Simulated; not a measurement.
# Carriers in ZrO2

How do electrons and holes move in ZrO2? Find the band edges, their curvature and the transport coefficients against doping.

Method: DFT PBEsol, scalar-relativistic, plane waves, PAW; PAW set soft_1.

## Step 1: Starting point

Symmetry: P4_2/nmc, No. 137, tetragonal system. Conventional cell: a = 3.596 Å, b = 3.596 Å, c = 5.177 Å, α = 90.00°, β = 90.00°, γ = 90.00°. Nearest to Zr lie 8 O at 2.08 to 2.37 Å. Nearest to O lie 4 Zr at 2.08 to 2.37 Å. Farther neighbours and most contacts between anions are not listed.

## Step 2: A first look on a coarse mesh

A cheap first run: it tells metal from semiconductor and sets the mesh and the occupations of what follows.

File input.yaml:

```yaml
crystal:
  lattice:
    - [3.5961, 0.0, 0.0]
    - [0.0, 3.5961, 0.0]
    - [0.0, 0.0, 5.177]
  atoms:
    - { symbol: Zr, position: [0.0, 0.0, 0.0] }
    - { symbol: Zr, position: [0.5, 0.5, 0.5] }
    - { symbol: O, position: [0.0, 0.5, 0.203] }
    - { symbol: O, position: [0.0, 0.5, 0.703] }
    - { symbol: O, position: [0.5, 0.0, 0.297] }
    - { symbol: O, position: [0.5, 0.0, 0.797] }
kpoints:
  mp_grid: { grid: [6, 6, 4] }
hamiltonian:
  xc: pbesol
  pseudopotentials: { kind: paw, paw: { folder: soft_1 }, xc_functional: pbe }
scf:
  occupations: { method: gaussian, width: 0.1 }
output:
  forces: true
  stress: true
  eigenvalues: true
basis:
  ecutwfc: 600.0
```

Command:

```bash
$ dft run input.yaml --threads 8 --pin off --max-ram 16384MiB --backend cpu --events-out ev --progress --plain --runs-dir out
```

Numbers of over 12 decimals in the logs are rounded to 6 here.

The log of the run:

```text
Engine: dft, aarch64-unknown-linux-gnu
Pseudopotentials: kind: paw
Pseudopotential: Zr, paw, valence charge 12, recommended cutoff 420 eV (normal), soft_1/Zr.paw
Pseudopotential: O, paw, valence charge 6, recommended cutoff 420 eV (normal), soft_1/O.paw
Functional definition: PBEsol
  exchange = pbesol_x
  correlation = pbesol_c
Crystal: 6 atoms, lattice volume = 66.949 Å³
Basis set: ecut = 600 eV, 2213 PW (Γ), exchange–correlation on 60×60×90 points (8 copies of the dense FFT grid, shifted against one another)
Bands: 30, of which v1, the nominal top of the filled ones, is band 24 counted from 1 (23 counted from 0)
Symmetry: 16 space group operations
Space group: P42/nmc (ITA 137), of the structure as read, at distance tolerance 4.1e-5 Å
k-points: 30 of 144
Non-local potential: Zr, projectors of the file, l = 0: 3, l = 1: 2, l = 2: 2, l = 3: 1
Non-local potential: O, projectors of the file, l = 0: 2, l = 1: 2, l = 2: 1
PAW form: soft (Blöchl's): semilocal exchange-correlation on the pseudo side does not see the compensation charge
PAW frozen core: Zr, regenerated for the run's functional, and the local potential with it (the file was generated under x = pbe(κ = 0.804, μ = 0.219515), c = pbe(β = 0.066725))
PAW frozen core: O, regenerated for the run's functional, and the local potential with it (the file was generated under x = pbe(κ = 0.804, μ = 0.219515), c = pbe(β = 0.066725))
PAW one-centre angular grid: Zr, 590 points (default); XC on 64 Gauss nodes
PAW one-centre angular grid: O, 110 points (default); XC on 64 Gauss nodes
Initial density: superposition of atomic densities (chi_scale 0.1, normalization cell, long waves kept (reshape's long-wave potential 0.00 eV rms))
Initial wavefunctions: pseudopotential atomic-orbital guess
Functional: x = pbesol(κ = 0.804, μ = 0.123457), c = pbesol(β = 0.046)
SCF iter   1: F=—  HF=-10511.589385 eV  |F-HF|=—  |Δ(HF+E_count)|=         —  Δρ=5.30e-2  dr2=1.57e0  ethr=3.10e-3  ⟨swp⟩=5.1  Hψ=3695  notcnv=0
preconditioner: auto → Resta (q_TF=auto, 2.581 Å⁻¹)  ε∞=4.2  [insulator: Δε(μ)=4.012 eV  Ē_g=16.809 eV  σ=0.100 eV  W_gap=1.00  n_scr=20 (ndim 8)  ℏωp=30.1 eV  f_vac=0.000  D(μ)=0.00/eV (n_scr^D=0)  ε∞_Penn≈4.2]
SCF iter   2: F=—  HF=-10511.496047 eV  |F-HF|=—  |Δ(HF+E_count)|=   9.33e-2  Δρ=3.16e-2  dr2=4.80e-1  ethr=3.10e-3  ⟨swp⟩=2.0  Hψ=1228  notcnv=0  defer=18
SCF iter   3: F=—  HF=-10511.487076 eV  |F-HF|=—  |Δ(HF+E_count)|=   8.97e-3  Δρ=1.48e-2  dr2=1.56e-1  ethr=1.00e-3  ⟨swp⟩=2.1  Hψ=1352  notcnv=0  defer=60
SCF iter   4: F=—  HF=-10511.457954 eV  |F-HF|=—  |Δ(HF+E_count)|=   2.91e-2  Δρ=3.02e-3  dr2=5.53e-3  ethr=3.25e-4  ⟨swp⟩=2.0  Hψ=1434  notcnv=0  defer=60
SCF iter   5: F=—  HF=-10511.461147 eV  |F-HF|=—  |Δ(HF+E_count)|=   3.19e-3  Δρ=6.16e-4  dr2=2.27e-4  ethr=1.15e-5  ⟨swp⟩=2.8  Hψ=1279  notcnv=0
automatic band count: iteration 5 solves 28 bands in place of 30: the levels show a gap, and the empty bands left out lie too high to hold charge; the band table lists the bands solved (type scf.n_extra_bands for more)
SCF iter   6: F=—  HF=-10511.461314 eV  |F-HF|=—  |Δ(HF+E_count)|=   1.67e-4  Δρ=1.41e-4  dr2=1.11e-5  ethr=4.72e-7  ⟨swp⟩=2.1  Hψ=1302  notcnv=0
SCF iter   7: F=—  HF=-10511.461367 eV  |F-HF|=—  |Δ(HF+E_count)|=   5.31e-5  Δρ=1.54e-5  dr2=9.55e-8  ethr=2.08e-10  ⟨swp⟩=4.7  Hψ=4446  notcnv=0
SCF iter   8: F=-10511.461367 eV  HF=-10511.461367 eV  |F-HF|=7.55e-10  |Δ(HF+E_count)|=   2.03e-7  Δρ=1.77e-6  dr2=1.22e-9  ethr=1.99e-10  ⟨swp⟩=2.8  Hψ=3086  notcnv=0
SCF 1 converged in 8 iterations: F = -10511.461367 eV  dr2 = 1.22e-9
  greatest PAW one-centre occupation: 0.996 electrons in one spin orbital (limit 2), on the Zr atom at site 1 (counted from 0), in its partial waves of l = 0
SCF converged after 8 iterations
Free energy (F): -10511.461367 eV
Harris-Foulkes:  -10511.461367 eV  (|F-HF|=7.55e-10)
Internal energy: -10511.461367 eV  (E = F + TS)
E sigma→0 (E₀):  -10511.461367 eV
Fermi energy:    13.099864 eV
--- Per-component energies (eV) ---
  E_band       = -143.577628
  E_kinetic    = 1308.355123
  E_local      = -2267.649276  (includes V_loc(G=0)·N_el)
  E_nonlocal   = 357.682608
  E_hartree    = 776.355152
  E_xc         = -593.777884
  E_vxc        = -732.507972  (∫ρ·V_xc dr)
  E_paw        = -6446.030040  (= ΣΔE_a)
  E_vpaw       = -362.169930  (= ΣTr[D̂ρ^β])
  E_aug_tail   = 0.000759  (compensation charges beyond the density's cutoff)
  E_ewald      = -3646.870405
  E_core_change = 0.472594  (= ΣΔE_core)
  E_smearing   = -0.000000  (= −TS)
  E_closure    = 0.000000  (closes the sum)
  Σ components = -10511.461367   (vs F -10511.461367, Δ=0.00e0)
--- Forces (eV/Å), atoms counted from 1 ---
  atom   1  Zr     0.00000000     0.00000000     0.00000000
  atom   2  Zr     0.00000000     0.00000000    -0.00000000
  atom   3  O      0.00000000     0.00000000    -0.06063442
  atom   4  O      0.00000000     0.00000000    -0.06063442
  atom   5  O      0.00000000     0.00000000     0.06063442
  atom   6  O      0.00000000     0.00000000     0.06063442
  max |Σ_I F_I| component: 6.94e-18 eV/Å
--- Stress (GPa, compression-positive) ---
       -2.324946       0.000000       0.000000
        0.000000      -2.324946       0.000000
        0.000000       0.000000      -1.351008
  P = ⅓ Tr σ = -2.0003 GPa (-20.003 kbar)
--- Band table (eV; the first three rows and the last of 30) ---
  k-point 0: bands = [... 20 lower, 10.5720, 11.0057, 11.0057, 11.0127, 15.0810, 15.5819, 16.2116, 16.3604]
  k-point 1: bands = [... 20 lower, 10.3108, 10.3108, 11.0507, 11.0507, 15.2409, 15.8218, 16.1388, 16.2819]
  k-point 2: bands = [... 20 lower, 10.6305, 10.6305, 11.0951, 11.0951, 15.6599, 15.6599, 16.2351, 16.2351]
  k-point 29: bands = [... 20 lower, 9.7337, 9.7337, 11.0922, 11.0922, 16.2618, 16.2618, 16.6581, 16.6581]
```

Wall time 2.7 s (8 threads of Arm Neoverse V1, shared host); peak memory 0.51 GiB; 10 s of CPU time.

The column dr2 measures how far the density is from self-consistency, as an energy; F and HF (Harris–Foulkes) agree once it is small.

A gap read on the k-mesh alone can miss the band edges.

Numbers from this step:

```
free energy                         : -10511.4614 eV
pressure                            : -2.000 GPa
energy per atom                     : -1751.9102 eV
volume per atom                     : 11.16 Å³/atom
VBM k                               : 0.1667, 0.1667, 0
CBM k                               : 0, 0, 0
gap on the ground-state mesh        : 3.966 eV
direct gap on the ground-state mesh : 4.068 eV
```

Force by atom:

```
atom  x (eV/Å)  y (eV/Å)  z (eV/Å)    size
 Zr1    0.0000    0.0000    0.0000  0.0000
 Zr2    0.0000    0.0000    0.0000  0.0000
  O3    0.0000    0.0000   -0.0606  0.0606
  O4    0.0000    0.0000   -0.0606  0.0606
  O5    0.0000    0.0000    0.0606  0.0606
  O6    0.0000    0.0000    0.0606  0.0606
```

The cell starts stretched (-2.0 GPa), and the mesh shows a gap of 3.97 eV.

## Step 3: Relaxing the structure

Band edges move by tens of meV for each per cent of volume, so cell and ions are relaxed before anything is read from the bands.

Changes to input.yaml since step 2:

```diff
@@ -18,3 +18,3 @@
 scf:
-  occupations: { method: gaussian, width: 0.1 }
+  occupations: { method: gaussian, width: 0.02 }
 output:
@@ -23,3 +23,12 @@
   eigenvalues: true
+  write_density: true
+  write_potential: true
+  elf: true
+  volumetric_format: npy
 basis:
   ecutwfc: 600.0
+relax:
+  adjacent_minimum: "off"
+  f_tol: 0.005
+  max_steps: 80
+  cell: { stress_tol: 0.05 }
```

The log of the run:

```text
[...]
Crystal: 6 atoms, lattice volume = 66.949 Å³
Basis set: ecut = 600 eV, 2213 PW (Γ), exchange–correlation on 60×60×90 points (8 copies of the dense FFT grid, shifted against one another)
Bands: 30, of which v1, the nominal top of the filled ones, is band 24 counted from 1 (23 counted from 0)
Symmetry: 16 space group operations
[...]
k-points: 30 of 144
[...]
SCF iter   1: F=—  HF=-10511.589404 eV  |F-HF|=—  |Δ(HF+E_count)|=         —  Δρ=5.30e-2  dr2=1.57e0  ethr=3.10e-3  ⟨swp⟩=6.0  Hψ=3716  notcnv=0
[...]
SCF iter   8: F=-10511.461367 eV  HF=-10511.461367 eV  |F-HF|=1.32e-9  |Δ(HF+E_count)|=   1.98e-7  Δρ=1.56e-6  dr2=9.51e-10  ethr=1.81e-10  ⟨swp⟩=6.3  Hψ=5521  notcnv=0
SCF 1 converged in 8 iterations: F = -10511.461367 eV  dr2 = 9.51e-10
[...]
relax step   1: F+E_penalty+E_count = -10511.46136739 eV  Δ(F+E_penalty+E_count) = +0.000e0 eV  max|allowed force component| = 6.063e-2 eV/Å  Δτ_max = 0.0000 Å  P = -2.000 GPa  Ω = 66.949 Å³  (8 SCF iters, dr2 threshold 1.00e-7 eV, accepted)
Crystal: 6 atoms, lattice volume = 66.335 Å³
Basis set: ecut = 600 eV, 2197 PW (Γ), exchange–correlation on 60×60×90 points (8 copies of the dense FFT grid, shifted against one another)
[...]
iter 1 solved again at ethr=3.14e-6 eV; its pass at ethr=3.10e-3 eV (dr2=1.51e-3 eV) is discarded
[...]
SCF iter   5: F=-10511.464644 eV  HF=-10511.464644 eV  |F-HF|=7.74e-8  |Δ(HF+E_count)|=   1.24e-6  Δρ=1.00e-5  dr2=5.95e-8  ethr=1.25e-9  ⟨swp⟩=10.0  Hψ=6750  notcnv=0
SCF 2 converged in 5 iterations: F = -10511.464644 eV  dr2 = 5.95e-8
relax step   2: F+E_penalty+E_count = -10511.46464417 eV  Δ(F+E_penalty+E_count) = -3.277e-3 eV  max|allowed force component| = 3.221e-2 eV/Å  Δτ_max = 0.0000 Å  P = +0.332 GPa  Ω = 66.335 Å³  energy of the carried Pulay correction = +5.413e-5 eV  (5 SCF iters, dr2 threshold 6.00e-7 eV, accepted)
Crystal: 6 atoms, lattice volume = 66.405 Å³
[...]
SCF iter   4: F=-10511.465262 eV  HF=-10511.465262 eV  |F-HF|=1.58e-8  |Δ(HF+E_count)|=   3.27e-7  Δρ=1.09e-5  dr2=6.85e-8  ethr=1.25e-9  ⟨swp⟩=6.7  Hψ=6098  notcnv=0
SCF 3 converged in 4 iterations: F = -10511.465262 eV  dr2 = 6.85e-8
relax step   3: F+E_penalty+E_count = -10511.46526173 eV  Δ(F+E_penalty+E_count) = -6.176e-4 eV  max|allowed force component| = 1.874e-2 eV/Å  Δτ_max = 0.0019 Å  P = +0.097 GPa  Ω = 66.405 Å³  energy of the carried Pulay correction = +4.790e-5 eV  (4 SCF iters, dr2 threshold 6.00e-7 eV, accepted)
[...]
relax step   4: F+E_penalty+E_count = -10511.46557898 eV  Δ(F+E_penalty+E_count) = -3.172e-4 eV  max|allowed force component| = 1.173e-2 eV/Å  Δτ_max = 0.0044 Å  P = -0.096 GPa  Ω = 66.521 Å³  energy of the carried Pulay correction = +3.767e-5 eV  (4 SCF iters, dr2 threshold 2.05e-7 eV, accepted)
[...]
relax step   5: F+E_penalty+E_count = -10511.46564255 eV  Δ(F+E_penalty+E_count) = -6.356e-5 eV  max|allowed force component| = 1.209e-3 eV/Å  Δτ_max = 0.0028 Å  P = -0.017 GPa  Ω = 66.537 Å³  energy of the carried Pulay correction = +3.621e-5 eV  (5 SCF iters, dr2 threshold 2.98e-8 eV, accepted)
[...]
SCF iter   4: F=-10511.465604 eV  HF=-10511.465604 eV  |F-HF|=3.82e-11  |Δ(HF+E_count)|=  7.35e-10  Δρ=2.69e-7  dr2=3.90e-11  ethr=1.00e-12  ⟨swp⟩=4.7  Hψ=4565  notcnv=0
SCF 6 converged in 4 iterations: F = -10511.465604 eV  dr2 = 3.90e-11
relax step   6: F+E_penalty+E_count = -10511.46560445 eV  Δ(F+E_penalty+E_count) = +3.810e-5 eV  max|allowed force component| = 1.221e-3 eV/Å  Δτ_max = 0.0000 Å  P = -0.017 GPa  Ω = 66.537 Å³  stress off target by 3.29e-2 GPa  SCF on the basis re-selected at this cell (its energy is not comparable with the rows above)  (4 SCF iters)
basis re-selected at this cell: Δ(F+E_penalty+E_count) = +3.810e-5 eV, ΔP = -0.000 GPa vs the last step (what re-selecting the basis moved, of the pressure what is left beyond the Pulay correction that the steps carried, after the strain that the cell walked since its last selection, with what the two solves' SCF thresholds leave and, on support functions, any second-order correction that the steps lacked; it is no m [...]
SCF converged after 4 iterations
Free energy (F): -10511.465604 eV
[...]
Internal energy: -10511.465604 eV  (E = F + TS)
E sigma→0 (E₀):  -10511.465604 eV
Fermi energy:    13.202966 eV
[...]
--- Forces (eV/Å), atoms counted from 1 ---
  atom   1  Zr    -0.00000000     0.00000000    -0.00000000
  atom   2  Zr    -0.00000000     0.00000000     0.00000000
  atom   3  O      0.00000000     0.00000000    -0.00122135
  atom   4  O      0.00000000     0.00000000    -0.00122135
  atom   5  O      0.00000000     0.00000000     0.00122135
  atom   6  O      0.00000000     0.00000000     0.00122135
  max |Σ_I F_I| component: 2.08e-17 eV/Å
--- Stress (GPa, compression-positive) ---
       -0.009060       0.000000       0.000000
        0.000000      -0.009060       0.000000
        0.000000       0.000000      -0.032943
  P = ⅓ Tr σ = -0.0170 GPa (-0.170 kbar)
--- Band table (eV; the first three rows and the last of 30) ---
  k-point 0: bands = [... 20 lower, 10.5779, 11.0791, 11.0922, 11.0922, 15.2153, 15.7194, 16.4088, 16.4929, ... 2 higher]
  k-point 1: bands = [... 20 lower, 10.3901, 10.3901, 11.1367, 11.1367, 15.3750, 15.9639, 16.2717, 16.4644, ... 2 higher]
  k-point 2: bands = [... 20 lower, 10.7118, 10.7118, 11.1810, 11.1810, 15.7934, 15.7934, 16.3934, 16.3934, ... 2 higher]
  k-point 29: bands = [... 20 lower, 9.7911, 9.7911, 11.1670, 11.1670, 16.4052, 16.4052, 16.8257, 16.8257, ... 2 higher]
--- Relaxed structure (5 steps of the walk, 5 accepted, 1 SCFs on fresh bases) ---
  F+E_penalty+E_count = -10511.46560445 eV   max|allowed force component| = 1.221e-3 eV/Å   (the final SCF, on the basis selected at the relaxed cell)
  cell:  # Å, volume = 66.5373 Å³
    - [3.584428, 0, 0.0]
    - [0, 3.584428, 0.0]
    - [0.0, 0.0, 5.178755]
  atoms:
    - { symbol: Zr, position: [0, 0, 0] }
    - { symbol: Zr, position: [0.5, 0.5, 0.5] }
    - { symbol: O, position: [0, 0.5, 0.201232] }
    - { symbol: O, position: [0, 0.5, 0.701232] }
    - { symbol: O, position: [0.5, 0, 0.298768] }
    - { symbol: O, position: [0.5, 0, 0.798768] }
```

The job ended after 7 s (8 threads; peak memory 0.55 GiB; 46 s of CPU time).

Relaxation path:

```
step  energy less that of the first step (eV)  largest force component (eV/Å)  pressure (GPa)  volume (Å³)
   1                                   0.0000                          0.0606           -2.00        66.95
   2                                  -0.0033                          0.0322            0.33        66.33
   3                                  -0.0039                          0.0187            0.10        66.41
   4                                  -0.0042                          0.0117           -0.10        66.52
   5                                  -0.0043                          0.0012           -0.02        66.54
  6*                                  -0.0042                          0.0012           -0.02        66.54
```

Relaxation steps marked * repeat the geometry before them on a plane-wave basis chosen anew for their cell, so energy and pressure can jump there.

Forces are held to the 16 operations that the run works with; a distortion that breaks them can't arise in this run.

```
conventional cell, symmetrised  before  after  change
                         a (Å)   3.596  3.584  -0.3 %
                         b (Å)   3.596  3.584  -0.3 %
                         c (Å)   5.177  5.179  +0.0 %
              volume (Å³/atom)   11.16  11.09  -0.6 %
```

The relaxed structure:

```xyz
6
Lattice="3.5844 0.0000 0.0000 0.0000 3.5844 0.0000 0.0000 0.0000 5.1788" Properties=species:S:1:pos:R:3 pbc="T T T"
Zr    0.0000    0.0000    0.0000
Zr    1.7922    1.7922    2.5894
O     0.0000    1.7922    1.0421
O     0.0000    1.7922    3.6315
O     1.7922    0.0000    1.5472
O     1.7922    0.0000    4.1366
```

Numbers from this step:

- free energy: -10511.4656 eV
- pressure: -0.01702 GPa
- energy per atom: -1751.9109 eV
- volume per atom: 11.09 Å³/atom
- gap on the ground-state mesh: 4.025 eV
- direct gap on the ground-state mesh: 4.123 eV

Valence density in the ac plane at fractional y = 0.000, with atoms of Zr and O within 0.2 Å of it. It is the smooth field of the valence electrons, not physical close to the nuclei.

Ten even steps from '_' (0.0 e/Å³) to '@' (8.1 e/Å³), each cell a mean:
```
====--..______..______::--++
==--::..__..::--::..__..::--
::....__..::++**++::..__....
________..==%%@@##--..______
________..--**%%++::________
__________..--==::..________
____________......__________
____________________________
____________________________
____________________________
______________..____________
__________..::--::..________
__________::++**==::________
________..--##@@##--________
________..--**%%++::________
__________..--==::..________
....________......________..
==--::________________..::--
++==--..______________..--++
==++==..______________::==++
```
Columns run along a (3.6 Å), rows up along c (5.2 Å). Atoms in or near the plane, at fractional coordinates: Zr at (0.00, 0.00), O at (0.50, 0.30), O at (0.50, 0.80).

ELF in the ac plane at fractional y = 0.000, with atoms of Zr and O within 0.2 Å of it. It is the smooth field of the valence electrons, not physical close to the nuclei.

Ten even steps from '0' (0.02) to '9' (0.82), each cell a mean:
```
47862578743786
89744899984589
87437987896358
32149963798312
00159976898300
00148999997300
00025899975100
00002344431000
00000111100000
00001223221000
00135788875200
00158999997410
00269987898520
00269963799510
00159976898410
21127999996212
77423799962257
99941244321699
58971011102897
15972123213884
```
Columns run along a (3.6 Å), rows up along c (5.2 Å). Atoms in or near the plane, at fractional coordinates: Zr at (0.00, 0.00), O at (0.50, 0.30), O at (0.50, 0.80).

Electrostatic potential energy in the ac plane at fractional y = 0.000, with atoms of Zr and O within 0.2 Å of it. With pseudopotentials it is smooth inside the atoms' cores, unlike the true potential.

Values in eV, 20 rows by 14 columns, each cell a mean:
```
-46 -46 -39 -18   2   9  10   9  10   9  -2 -24 -41 -46
-43 -39 -28  -9   5   2  -9 -13  -7   3   3 -14 -31 -41
-28 -23 -11   2   4 -13 -24 -28 -23  -9   6  -1 -14 -24
 -4  -1   5   9   2 -18 -31 -39 -29 -15   7   8   4  -2
  8   9  11  13   7 -14 -26 -32 -25 -10  10  12  11   9
 13  13  14  15  13   0 -14 -19 -12   3  14  15  14  13
 15  15  16  16  15  13   8   5   9  14  16  16  16  15
 16  16  16  16  16  15  15  15  15  16  16  16  16  16
 16  16  16  16  16  16  15  15  15  16  16  16  16  16
 17  16  16  16  16  15  15  14  15  15  16  16  16  16
 16  16  16  16  16  14  11   9  12  14  16  16  16  16
 16  16  16  16  14   5  -8 -13  -6   7  15  16  16  16
 15  16  16  15   9 -11 -24 -28 -22  -7  13  16  16  16
 14  14  15  14   5 -18 -31 -39 -29 -14  10  15  15  14
  9  10  12  13   7 -14 -26 -32 -25 -10  11  13  12  10
  0   2   7  10  10  -1 -15 -19 -12   2  11  10   6   2
-21 -16  -6   5  10  11   8   5   9  11   9   2  -8 -18
-41 -37 -25  -7   7  12  14  15  14  11   4 -11 -28 -38
-46 -45 -37 -17   3  11  14  15  14  10  -1 -22 -39 -45
-46 -46 -41 -22   1  10  13  14  13   9  -4 -27 -43 -46
```
Columns run along a (3.6 Å; values clipped at the 3rd and 97th percentile), rows up along c (5.2 Å). Atoms in or near the plane, at fractional coordinates: Zr at (0.00, 0.00), O at (0.50, 0.30), O at (0.50, 0.80).

[end of part 1 of 4]

[Launcher and loader lines and one remark on files are left out of these logs.]

[Logs are printed without paths, hosts, clocks, repeated set-up lines and the standing remarks that a program may print on its own settings, such as how far it seeks lower states.]

[Hosts, paths, dates, database ids (printed as entryN), source tags and the programs' standing remarks are cut or masked in the printed files.]
